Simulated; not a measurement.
# Charge state +1 of Tl_Mg in MgF2 (P4_2/mnm)

One charge state (+1) of a substitutional impurity in MgF2 (P4_2/mnm), run in a cell of 72 host atoms with 1 Mg taken out and 1 Tl put in.

Method: plane-wave PAW DFT, PBEsol; relaxation and single points of a defect supercell at fixed charge in a uniform background.

## Step 1: Set-up

The cell holds 72 atoms: 23 Mg, 48 F and 1 Tl. Its edges and angles: a = 9.279 Å, b = 9.279 Å, c = 9.191 Å, α = 90.0°, β = 90.0°, γ = 90.0°. It derives from MgF2 (space group P4_2/mnm). Nearest the centre at fractional (0.500, 0.500, 0.667): Tl68 at 0.00 Å, F15 at 1.99 Å, F71 at 1.99 Å, F28 at 2.00 Å, F54 at 2.00 Å, F34 at 2.00 Å, F48 at 2.00 Å, Mg62 at 3.06 Å. The cell carries charge +1.

Structure file:

```xyz
72
Lattice="9.2787 0.0000 0.0000 0.0000 9.2787 0.0000 0.0000 0.0000 9.1909" Properties=species:S:1:pos:R:3 pbc="T T T"
Mg    2.3197    2.3197    1.5318
Mg    0.0000    0.0000    0.0000
F     3.2315    3.2315    0.0000
F     3.7276    0.9118    1.5318
F     1.4079    1.4079    0.0000
F     0.9118    3.7276    1.5318
Mg    2.3197    2.3197    4.5955
Mg    0.0000    0.0000    3.0636
F     3.2315    3.2315    3.0636
F     3.7276    0.9118    4.5955
F     1.4079    1.4079    3.0636
F     0.9118    3.7276    4.5955
Mg    2.3197    2.3197    7.6591
Mg    0.0000    0.0000    6.1273
F     3.2315    3.2315    6.1273
F     3.7276    0.9118    7.6591
F     1.4079    1.4079    6.1273
F     0.9118    3.7276    7.6591
Mg    2.3197    6.9591    1.5318
Mg    0.0000    4.6394    0.0000
F     3.2315    7.8709    0.0000
F     3.7276    5.5512    1.5318
F     1.4079    6.0472    0.0000
F     0.9118    8.3669    1.5318
Mg    2.3197    6.9591    4.5955
Mg    0.0000    4.6394    3.0636
F     3.2315    7.8709    3.0636
F     3.7276    5.5512    4.5955
F     1.4079    6.0472    3.0636
F     0.9118    8.3669    4.5955
Mg    2.3197    6.9591    7.6591
Mg    0.0000    4.6394    6.1273
F     3.2315    7.8709    6.1273
F     3.7276    5.5512    7.6591
F     1.4079    6.0472    6.1273
F     0.9118    8.3669    7.6591
Mg    6.9591    2.3197    1.5318
Mg    4.6394    0.0000    0.0000
F     7.8709    3.2315    0.0000
F     8.3669    0.9118    1.5318
F     6.0472    1.4079    0.0000
F     5.5512    3.7276    1.5318
Mg    6.9591    2.3197    4.5955
Mg    4.6394    0.0000    3.0636
F     7.8709    3.2315    3.0636
F     8.3669    0.9118    4.5955
F     6.0472    1.4079    3.0636
F     5.5512    3.7276    4.5955
Mg    6.9591    2.3197    7.6591
Mg    4.6394    0.0000    6.1273
F     7.8709    3.2315    6.1273
F     8.3669    0.9118    7.6591
F     6.0472    1.4079    6.1273
F     5.5512    3.7276    7.6591
Mg    6.9591    6.9591    1.5318
Mg    4.6394    4.6394    0.0000
F     7.8709    7.8709    0.0000
F     8.3669    5.5512    1.5318
F     6.0472    6.0472    0.0000
F     5.5512    8.3669    1.5318
Mg    6.9591    6.9591    4.5955
Mg    4.6394    4.6394    3.0636
F     7.8709    7.8709    3.0636
F     8.3669    5.5512    4.5955
F     6.0472    6.0472    3.0636
F     5.5512    8.3669    4.5955
Mg    6.9591    6.9591    7.6591
Tl    4.6394    4.6394    6.1273
F     7.8709    7.8709    6.1273
F     8.3669    5.5512    7.6591
F     6.0472    6.0472    6.1273
F     5.5512    8.3669    7.6591
```

Screening for the image-charge correction: ε∞ = (2.03, 2.03, 2.06), ε0 = (5.73, 5.73, 4.84), from a response run on this crystal (DFPT, PBEsol) at that run's own cell.

The cell's shortest repeat is 9.2 Å.

## Step 2: Relaxation, PBEsol

Each atom starts 0.05 Å or so off its site in a random direction: a symmetric start keeps its symmetry, and would miss off-centre moves and Jahn–Teller distortions. Forces are taken at one point at (¼, ¼, ¼). The cell holds 1 electron fewer than the neutral one, with a uniform background that keeps it neutral on the whole.

File qp1.relax/input.yaml:

```yaml
crystal:
  lattice:
    - [4.63936861, 0.0, 0.0]
    - [0.0, 4.63936861, 0.0]
    - [0.0, 0.0, 3.06364118]
  atoms:
    - { symbol: Mg, position: [0.5, 0.5, 0.5] }
    - { symbol: Mg, position: [0.0, 0.0, 0.0] }
    - { symbol: F, position: [0.69653738, 0.69653738, 0.0] }
    - { symbol: F, position: [0.80346262, 0.19653738, 0.5] }
    - { symbol: F, position: [0.30346262, 0.30346262, 0.0] }
    - { symbol: F, position: [0.19653738, 0.80346262, 0.5] }
  supercell: [2, 2, 3]
  defects: [{ substitution: { at: 67, symbol: Tl } }]
total_charge: 1
basis:
  ecutwfc: 420
  xc_grid: 2
hamiltonian:
  xc: pbesol
  pseudopotentials: { kind: paw, paw: { folder: soft_1 }, xc_functional: pbe }
kpoints:
  mp_grid: { grid: [1, 1, 1], shift: [0.25, 0.25, 0.25] }
scf:
  occupations: { method: fixed }
  max_iter: 100
output:
  forces: true
  charged_corrections: { epsilon: [2.03, 2.03, 2.06], static_epsilon: [5.73, 5.73, 4.84] }
relax:
  f_tol: 0.02
  max_steps: 80
  random_displacement: { amplitude: 0.05, seed: 6951 }
checkpoint:
  write: "../qp1.relax.run"
  compress: false
  write_wavefunctions: true
  write_every: 100000
```

On the command line:

```
$ dft run input.yaml --threads 4 --pin off --max-ram 15073MiB --backend cpu --events-out ev --progress --plain --runs-dir out
```

Numbers of over 12 decimals in the logs are rounded to 6 here.

The log of the run:

```text
[... repeated set-up lines and file paths are left out, and long positions are rounded to six places ...]
Engine: dft, aarch64-unknown-linux-gnu
Pseudopotentials: kind: paw
Pseudopotential: Mg, paw, valence charge 10, recommended cutoff 420 eV (normal), soft_1/Mg.paw
Pseudopotential: F, paw, valence charge 7, recommended cutoff 420 eV (normal), soft_1/F.paw
Pseudopotential: Tl, paw, valence charge 13, recommended cutoff 420 eV (normal), soft_1/Tl.paw
Functional definition: PBEsol
  exchange = pbesol_x
  correlation = pbesol_c
Crystal: 72 atoms, lattice volume = 791.292 Å³
Basis set: ecut = 420 eV, 15483 PW (Γ), exchange–correlation on 128×128×128 points (8 copies of the dense FFT grid, shifted against one another)
Bands: 361, of which v1, the nominal top of the filled ones, is band 289 counted from 1 (288 counted from 0)
Symmetry: 1 space group operations
k-points: 1
Non-local potential: Mg, projectors of the file, l = 0: 3, l = 1: 2, l = 2: 1
Non-local potential: F, projectors of the file, l = 0: 2, l = 1: 2, l = 2: 1
Non-local potential: Tl, projectors of the file, l = 0: 2, l = 1: 2, l = 2: 2, l = 3: 1
PAW form: soft (Blöchl's): semilocal exchange-correlation on the pseudo side does not see the compensation charge
PAW frozen core: Mg, regenerated for the run's functional, and the local potential with it (the file was generated under x = pbe(κ = 0.804, μ = 0.219515), c = pbe(β = 0.066725))
PAW frozen core: F, regenerated for the run's functional, and the local potential with it (the file was generated under x = pbe(κ = 0.804, μ = 0.219515), c = pbe(β = 0.066725))
PAW frozen core: Tl, regenerated for the run's functional, and the local potential with it (the file was generated under x = pbe(κ = 0.804, μ = 0.219515), c = pbe(β = 0.066725))
PAW one-centre angular grid: Mg, 110 points (default); XC on 64 Gauss nodes
PAW one-centre angular grid: F, 110 points (default); XC on 64 Gauss nodes
PAW one-centre angular grid: Tl, 590 points (default); XC on 64 Gauss nodes
Initial density: superposition of atomic densities (chi_scale 0.1, normalization cell, long waves kept (reshape's long-wave potential 0.38 eV rms))
Initial wavefunctions: pseudopotential atomic-orbital guess
Functional: x = pbesol(κ = 0.804, μ = 0.123457), c = pbesol(β = 0.046)
SCF iter   1: F=—  HF=-93839.768552 eV  |F-HF|=—  |Δ(HF+E_count)|=         —  Δρ=1.17e-1  dr2=7.45e1  ethr=3.10e-3  ⟨swp⟩=5.0  Hψ=1069  notcnv=0  defer=70
preconditioner: auto → Resta (q_TF=auto, 2.589 Å⁻¹)  ε∞=3.0  [insulator: Δε(μ)=3.759 eV  Ē_g=18.501 eV  n_scr=250 (ndim 8)  ℏωp=26.2 eV  f_vac=0.003  ε∞_Penn≈3.0]
SCF iter   2: F=—  HF=-93816.844021 eV  |F-HF|=—  |Δ(HF+E_count)|=    2.29e1  Δρ=4.89e-2  dr2=1.65e1  ethr=3.10e-3  ⟨swp⟩=3.0  Hψ=658  notcnv=0  defer=70
SCF iter   3: F=—  HF=-93813.322630 eV  |F-HF|=—  |Δ(HF+E_count)|=    3.52e0  Δρ=1.89e-2  dr2=2.94e0  ethr=2.85e-3  ⟨swp⟩=2.0  Hψ=539  notcnv=0  defer=68
SCF iter   4: F=—  HF=-93812.622924 eV  |F-HF|=—  |Δ(HF+E_count)|=   7.00e-1  Δρ=4.36e-3  dr2=1.74e-1  ethr=5.09e-4  ⟨swp⟩=3.0  Hψ=508  notcnv=0  defer=70
SCF iter   5: F=—  HF=-93812.631285 eV  |F-HF|=—  |Δ(HF+E_count)|=   8.36e-3  Δρ=1.46e-3  dr2=1.25e-2  ethr=3.02e-5  ⟨swp⟩=2.0  Hψ=529  notcnv=0  defer=70
SCF iter   6: F=—  HF=-93812.641355 eV  |F-HF|=—  |Δ(HF+E_count)|=   1.01e-2  Δρ=1.32e-3  dr2=7.77e-3  ethr=2.16e-6  ⟨swp⟩=2.0  Hψ=492  notcnv=0  defer=70
SCF iter   7: F=—  HF=-93812.641768 eV  |F-HF|=—  |Δ(HF+E_count)|=   4.13e-4  Δρ=1.53e-4  dr2=1.31e-4  ethr=1.34e-6  ⟨swp⟩=2.0  Hψ=492  notcnv=0  defer=70
SCF iter   8: F=—  HF=-93812.642012 eV  |F-HF|=—  |Δ(HF+E_count)|=   2.44e-4  Δρ=9.88e-5  dr2=4.27e-5  ethr=2.26e-8  ⟨swp⟩=2.0  Hψ=490  notcnv=0  defer=70
SCF iter   9: F=-93812.642010 eV  HF=-93812.642009 eV  |F-HF|=1.69e-6  |Δ(HF+E_count)|=   3.44e-6  Δρ=1.75e-5  dr2=1.64e-6  ethr=1.73e-9  ⟨swp⟩=3.0  Hψ=1148  notcnv=0
SCF 1 converged in 9 iterations: F = -93812.642010 eV  dr2 = 1.64e-6
  greatest PAW one-centre occupation: 1.000 electrons in one spin orbital (limit 2), on the Mg atom at site 0 (counted from 0), in its partial waves of l = 0
relax step   1: F+E_penalty+E_count = -93812.64201042 eV  Δ(F+E_penalty+E_count) = +0.000e0 eV  max|allowed force component| = 2.515e0 eV/Å  Δτ_max = 0.0000 Å  (9 SCF iters, dr2 threshold 1.00e-5 eV, accepted)
[... the SCF cycles and remarks between the steps are left out from here to the last step ...]
relax step   2: F+E_penalty+E_count = -93814.69740626 eV  Δ(F+E_penalty+E_count) = -2.055e0 eV  max|allowed force component| = 9.053e-1 eV/Å  Δτ_max = 0.1330 Å  (6 SCF iters, dr2 threshold 1.00e-4 eV, accepted)
relax step   3: F+E_penalty+E_count = -93815.27997510 eV  Δ(F+E_penalty+E_count) = -5.826e-1 eV  max|allowed force component| = 1.588e-1 eV/Å  Δτ_max = 0.0836 Å  (6 SCF iters, dr2 threshold 5.12e-5 eV, accepted)
relax step   4: F+E_penalty+E_count = -93815.29992371 eV  Δ(F+E_penalty+E_count) = -1.995e-2 eV  max|allowed force component| = 2.605e-2 eV/Å  Δτ_max = 0.0314 Å  (6 SCF iters, dr2 threshold 1.58e-6 eV, accepted)
SCF iter   1: F=—  HF=-93815.298538 eV  |F-HF|=—  |Δ(HF+E_count)|=         —  Δρ=4.76e-4  dr2=8.98e-4  ethr=1.10e-6  ⟨swp⟩=4.0  Hψ=753  notcnv=0  defer=70
SCF iter   2: F=—  HF=-93815.298334 eV  |F-HF|=—  |Δ(HF+E_count)|=   2.04e-4  Δρ=2.36e-4  dr2=1.98e-4  ethr=1.55e-7  ⟨swp⟩=2.0  Hψ=398  notcnv=0  defer=68
SCF iter   3: F=—  HF=-93815.298310 eV  |F-HF|=—  |Δ(HF+E_count)|=   2.44e-5  Δρ=5.71e-5  dr2=1.56e-5  ethr=3.43e-8  ⟨swp⟩=2.0  Hψ=516  notcnv=0  defer=68
SCF iter   4: F=—  HF=-93815.300402 eV  |F-HF|=—  |Δ(HF+E_count)|=   2.09e-3  Δρ=2.41e-5  dr2=2.59e-6  ethr=2.71e-9  ⟨swp⟩=2.0  Hψ=542  notcnv=0  defer=68
SCF iter   5: F=—  HF=-93815.300402 eV  |F-HF|=—  |Δ(HF+E_count)|=   1.61e-7  Δρ=7.93e-6  dr2=2.87e-7  ethr=4.48e-10  ⟨swp⟩=2.0  Hψ=458  notcnv=0  defer=68
SCF iter   6: F=-93815.300402 eV  HF=-93815.300402 eV  |F-HF|=3.96e-8  |Δ(HF+E_count)|=   2.04e-8  Δρ=3.48e-6  dr2=6.00e-8  ethr=1.73e-11  ⟨swp⟩=4.0  Hψ=1116  notcnv=0
SCF 5 converged in 6 iterations: F = -93815.300402 eV  dr2 = 6.00e-8
relax step   5: F+E_penalty+E_count = -93815.30040205 eV  Δ(F+E_penalty+E_count) = -4.783e-4 eV  max|allowed force component| = 1.855e-3 eV/Å  Δτ_max = 0.0048 Å  (6 SCF iters, accepted)
NSCF: frozen V_eff on 1 k-points
the band table was solved once a step of the walk had ended and its energy, with any forces and stress, was formed, with the checks that follow a solve (1510 applications of the Hamiltonian). They found nothing against the state; [...]
SCF converged after 6 iterations
Free energy (F): -93815.300402 eV
Harris-Foulkes:  -93815.300402 eV  (|F-HF|=3.96e-8)
Internal energy: -93815.300402 eV  (E = F + TS)
E sigma→0 (E₀):  -93815.300402 eV
Fermi energy:    2.447145 eV
--- Per-component energies (eV) ---
  E_band       = -9452.601153
  E_kinetic    = 11441.177158
  E_local      = -65310.096461  (includes V_loc(G=0)·N_el)
  E_nonlocal   = 9013.303840
  E_hartree    = 22881.255528
  E_xc         = -4450.444593
  E_vxc        = -5634.730274  (∫ρ·V_xc dr)
  E_paw        = -26234.105511  (= ΣΔE_a)
  E_vpaw       = -4724.791856  (= ΣTr[D̂ρ^β])
  E_aug_tail   = 0.029535  (compensation charges beyond the density's cutoff)
  E_ewald      = -41159.849313
  E_core_change = 3.429414  (= ΣΔE_core)
  E_smearing   = -0.000000  (= −TS)
  E_closure    = -0.000000  (closes the sum)
  E_deformation_potential = 13.104075  (in the stress; not in F)
  Σ components = -93815.300402   (vs F -93815.300402, Δ=0.00e0)
--- Forces (eV/Å), atoms counted from 1 ---
  atom   1  Mg     0.00024795     0.00000884     0.00008015
  atom   2  Mg    -0.00016403    -0.00004862     0.00000562
  [... 12 atoms left out ...]
  atom  15  F      0.00153865     0.00149675    -0.00003281
  [... 12 atoms left out ...]
  atom  28  F     -0.00000507    -0.00023761     0.00084312
  [... 5 atoms left out ...]
  atom  34  F      0.00017507    -0.00007696    -0.00095112
  atom  35  F      0.00016503     0.00014223    -0.00016653
  [... 12 atoms left out ...]
  atom  48  F     -0.00002974    -0.00003524     0.00120994
  [... 5 atoms left out ...]
  atom  54  F     -0.00024430     0.00037148    -0.00131320
  [... 1 atom left out ...]
  atom  56  Mg     0.00004200    -0.00006957    -0.00146713
  [... 5 atoms left out ...]
  atom  62  Mg     0.00046079    -0.00008733     0.00111422
  [... 5 atoms left out ...]
  atom  68  Tl    -0.00037194     0.00027922    -0.00016520
  [... 2 atoms left out ...]
  atom  71  F     -0.00148119    -0.00185634    -0.00005556
  [... 1 atom left out ...]
  max |Σ_I F_I| component: 6.22e-5 eV/Å
--- Charged-cell corrections in eV (Makov–Payne, q = +1.000 e, ε = [5.730, 5.730, 4.840]) ---
  F (periodic)     = -93815.300402  (uncorrected; the corrections below are reported, never added to it)
  E_corr1          = +0.406973  (monopole, q²α_M/2ε̄L, of the cell on which ε is isotropic)
  F Makov-Payne    = -93814.893429  (F + E_corr1; no measured alignment; for a localised charge, not one spread in a band: unchecked)
  no potential alignment in this run, which stands beside a crystal: run the host's input off dft write-host-input, and read the two finished runs by dft place-levels (neither reads a slab, a wire or a sheet, whose cell leaves a vacuum)
--- Band table (eV) ---
  k-point 0: bands = ["-68.0730", "-68.0706", "-67.9298", "-67.9297", [... 353 left out ...] "18.0544", "18.1295", "18.1595", "18.1863"]
--- Relaxed structure (5 steps of the walk, 5 accepted, 0 SCFs on fresh bases) ---
  F+E_penalty+E_count = -93815.30040205 eV   max|allowed force component| = 1.855e-3 eV/Å
  atoms:
    - { symbol: Mg, position: [0.250809, 0.251171, 0.166836] }
    - { symbol: Mg, position: [-0.000191, 0.000174, 0.002629] }
    [... 12 atoms left out ...]
    - { symbol: F, position: [0.337951, 0.338314, 0.666835] }
    [... 12 atoms left out ...]
    - { symbol: F, position: [0.396969, 0.602981, 0.484031] }
    [... 5 atoms left out ...]
    - { symbol: F, position: [0.396991, 0.602998, 0.849682] }
    - { symbol: F, position: [0.157196, 0.648747, 0.666846] }
    [... 12 atoms left out ...]
    - { symbol: F, position: [0.602636, 0.397306, 0.483971] }
    [... 5 atoms left out ...]
    - { symbol: F, position: [0.602666, 0.397324, 0.849744] }
    [... 1 atom left out ...]
    - { symbol: Mg, position: [0.499804, 0.500179, 0.009813] }
    [... 5 atoms left out ...]
    - { symbol: Mg, position: [0.499785, 0.500175, 0.323906] }
    [... 5 atoms left out ...]
    - { symbol: Tl, position: [0.499857, 0.500120, 0.666859] }
    [... 2 atoms left out ...]
    - { symbol: F, position: [0.661652, 0.662034, 0.666856] }
    [... 1 atom left out ...]
```

It took 71 s on 4 threads of Arm Neoverse V1, shared host; peak memory 1.8 GiB.

Relaxation path:

```tsv
step	energy less that of the first step (eV)	largest force component (eV/Å)
1	0.0000	2.5147
2	-2.0554	0.9053
3	-2.6380	0.1588
4	-2.6579	0.0261
5	-2.6584	0.0019
```

The atoms that moved most (Å, from the sites as typed, ahead of the random displacement, the mean shift of all atoms taken out):

```tsv
atom	dx	dy	dz	length
F54	0.043	-0.042	0.149	0.161
F48	0.042	-0.043	-0.149	0.161
F34	-0.042	0.042	0.149	0.160
F28	-0.042	0.042	-0.148	0.160
F71	0.094	0.094	0.000	0.133
F15	-0.094	-0.094	0.000	0.133
Mg67	0.070	0.070	0.045	0.109
Mg7	-0.070	-0.070	-0.045	0.109
```

The largest force component ends at 0.0019 eV/Å, within the tolerance of 0.02 eV/Å. The energy fell by 2.66 eV, counted from the randomly displaced start.

Neighbours of Tl68 at the end:

```tsv
atom	distance (Å)
F71	2.124
F15	2.124
F48	2.155
F54	2.155
F34	2.155
F28	2.155
Mg62	3.152
Mg56	3.152
```

(Part 1 of 2 ends here.)

[Logs are printed without paths, hosts, clocks, repeated set-up lines and the standing remarks that a program may print on its own settings, such as how far it seeks lower states.]

[Hosts, paths, dates, database ids (printed as entryN), source tags and the programs' standing remarks are cut or masked in the printed files.]

[A defect's name tells the site on which it was built; relaxed atoms can leave that site.]

[For some hosts the program warned that the k-mesh of the response run may be too coarse for force constants and the static dielectric constant; such warnings are not shown here.]
